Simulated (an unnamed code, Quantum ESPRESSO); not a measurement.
# Optical response of a layer of WSeS (model structure), part 4 of 4

A sheet has no bulk dielectric constant, so the results for WSeS (model structure) are given per area. The structure is a model built here, which may or may not match a known phase. The cell is first relaxed with the unnamed code.

Quantum ESPRESSO 7.5; DFT, PBE, plane waves with norm-conserving potentials (PseudoDojo), scalar-relativistic, independent-particle optical response without local fields and without the non-local commutator.

So far. Step 3 (Ground state): There is a gap, 2.00 eV on this mesh (points off the mesh can give less), so no carriers' term is needed.

### Step 6. Dielectric function

The spectrum is a sum over vertical transitions between filled and empty bands at the fixed density, so many empty bands are needed.

This step: DFT, PBE, plane waves with norm-conserving potentials (PseudoDojo), scalar-relativistic, independent-particle optical response without local fields and without the non-local commutator (Quantum ESPRESSO 7.5).

Contents of epsilon.in:

```
&inputpp
  prefix = 'x'
  outdir = './tmp'
  calculation = 'eps'
/
&energy_grid
  smeartype = 'gauss'
  intersmear = 0.2
  wmin = 0.0
  wmax = 15
  nw = 500
/
```

Run with:

```sh
> mpirun -n 4 epsilon.x -nk 4 -in epsilon.in
```

Output:

```text
[banner, memory and clock lines left out]

     Broadcasting variables...

     IMPORTANT: XC functional enforced from input :
     Exchange-correlation= PBE
                           (   1   4   3   4   0   0   0)
     Any further DFT definition will be discarded

     G-vector sticks info

     Fermi energy [eV] is:  0.25623
     The system is a dielectric...
     metallic system: redefining wmin =     0.000000

     Performing eps calculation...

     xx,yy,zz plasmon frequences [eV] are:    11.038483718   11.038483718   11.333645675
```

This step gave:

```
static polarisability along x : 7.035 Å
strongest absorbance peak     : 4.042 eV
peak absorbance               : 18.45 %
```

Some rows of epsi_x.dat:

```text
# energy grid [eV]     epsi_x  epsi_y  epsi_z
#
    0.120240481    0.010224716    0.010224716    0.001683493
    0.841683367    0.090869386    0.090869386    0.012574740
    1.563126253    0.585346153    0.585346153    0.028415475
    2.284569138    2.209752243    2.209752243    0.078191775
    3.006012024    7.222425225    7.222425225    0.264235600
    3.727454910    4.306012734    4.306012734    1.097867893
    4.448897796    4.451675809    4.451675810    2.129807017
    5.170340681    3.898477369    3.898477369    5.576200014
    5.891783567    3.366083777    3.366083777    5.661401859
    6.613226453    2.725081310    2.725081309    2.466957169
    7.334669339    1.599937533    1.599937533    2.589119966
    8.056112224    1.452263788    1.452263787    3.938378282
    8.777555110    1.055652184    1.055652184    3.866217996
    9.498997996    1.509737048    1.509737048    2.448945556
   10.220440882    1.436867451    1.436867451    2.261084521
   10.941883768    1.560491663    1.560491663    1.206314854
   11.663326653    1.292107069    1.292107069    1.147817808
   12.384769539    1.076159748    1.076159748    1.029770444
   13.106212425    0.890941344    0.890941344    0.859764893
   13.827655311    0.690214408    0.690214408    0.886168380
   14.549098196    0.624660217    0.624660217    0.565499872
```

The absorbance of the free sheet, E ∥ x or y has structure finer than the step of the table below, so its rows give means over 0.5 eV, whole bins alone (the curve runs from 0 to 15 eV). Peaks (eV: height): 3.07: 18.0, 4.03: 18.4, 5.23: 17.6, 6.34: 16.6, 10.73: 14.5.

Values under the direct gap are tails of Lorentzian lines. Absorbance of the free sheet, E ∥ x or y against photon energy; means over each step:

```
photon energy (eV)  absorbance of the free sheet, E ∥ x or y (%)
               0.5                                        0.0249
               1.0                                         0.129
               1.5                                         0.985
               2.0                                          4.29
               2.5                                          10.9
               3.0                                          16.2
               3.5                                          14.5
               4.0                                          16.7
               4.5                                          15.6
               5.0                                          14.3
               5.5                                          16.2
               6.0                                          15.0
               6.5                                          15.6
               7.0                                          14.2
               7.5                                          9.95
               8.0                                          10.4
               8.5                                          9.43
               9.0                                          10.1
               9.5                                          11.6
              10.0                                          12.6
              10.5                                          13.3
              11.0                                          13.6
              11.5                                          12.3
              12.0                                          11.5
              12.5                                          11.4
              13.0                                          10.3
              13.5                                          8.65
              14.0                                          8.81
              14.5                                          8.18
```

The Im polarisability per area, E ∥ x or y has structure finer than the step of the table below, so its rows give means over 0.5 eV, whole bins alone (the curve runs from 0 to 15 eV). Peaks (eV: height): 3.04: 11.5, 4.03: 8.93, 5.23: 6.50.

Values under the direct gap are tails of Lorentzian lines. The Im polarisability per area, E ∥ x or y by photon energy; means over each step:

```
photon energy (eV)  Im polarisability per area, E ∥ x or y (Å)
               0.5                                      0.0714
               1.0                                       0.195
               1.5                                       0.986
               2.0                                        3.51
               2.5                                        7.77
               3.0                                        10.2
               3.5                                        7.73
               4.0                                        7.99
               4.5                                        6.55
               5.0                                        5.27
               5.5                                        5.57
               6.0                                        4.68
               6.5                                        4.52
               7.0                                        3.75
               7.5                                        2.33
               8.0                                        2.28
               8.5                                        1.94
               9.0                                        1.96
               9.5                                        2.19
              10.0                                        2.28
              10.5                                        2.31
              11.0                                        2.27
              11.5                                        1.93
              12.0                                        1.72
              12.5                                        1.63
              13.0                                        1.39
              13.5                                        1.11
              14.0                                        1.09
              14.5                                       0.972
```

The Re polarisability per area, E ∥ x or y by photon energy:

```
photon energy (eV)  Re polarisability per area, E ∥ x or y (Å)
               0.0                                        7.03
               0.5                                        7.20
               1.0                                        7.80
               1.5                                        9.43
               2.0                                        10.3
               2.5                                        12.0
               3.0                                        5.98
               3.5                                        2.54
               4.0                                        2.04
               4.5                                      -0.715
               5.0                                       0.211
               5.5                                      -0.130
               6.0                                       -1.19
               6.5                                       -1.59
               7.0                                       -1.90
               7.5                                       -1.60
               8.0                                       -1.16
               8.5                                       -1.32
               9.0                                      -0.371
               9.5                                      -0.478
              10.0                                      -0.531
              10.5                                      -0.729
              11.0                                       -1.22
              11.5                                       -1.22
              12.0                                       -1.55
              12.5                                       -1.31
              13.0                                       -1.44
              13.5                                       -1.37
              14.0                                       -1.19
              14.5                                       -1.34
              15.0                                       -1.20
```

### Step 7. Results

- static polarisability along x: 7.03 Å
- strongest absorbance peak: 4.04 eV
- peak absorbance: 18.5 %

In words: At this level (PBE, independent particles) the WSeS sheet has a static in-plane polarisability of 7.03 Å and absorbs 4.5 % of green light at normal incidence. In the base run the highest peak of the absorbance is 18.5 % of normally incident light, at 4.04 eV (E ∥ x, up to 15 eV). Excitons and phonon-assisted transitions are missing, and so are local fields; PBE gaps are as a rule too small, which pulls the onset down and the polarisability up. Spin-orbit coupling is left out although heavy atoms are present. epsilon.x leaves out the commutator of the non-local potential, so its intensities are off, as a rule too high. The sum runs over mesh points, so small or evenly spaced maxima can still be ripples of the mesh. In the base run the cell is 19.1 Å high, and the in-plane polarisability is (ε − 1) times that height over 4π; a run in another cell uses its own height. The mesh misses the corner K of the hexagonal zone, so gaps read from it can be too wide where band edges lie there.

[Machine, clock, banner and «Message from routine» lines are left out of the logs.]

[Logs are printed without paths, hosts, clocks, repeated set-up lines and the standing remarks that a program may print on its own settings, such as how far it seeks lower states.]

[Hosts, paths, dates, database ids (printed as entryN), source tags and the programs' standing remarks are cut or masked in the printed files.]
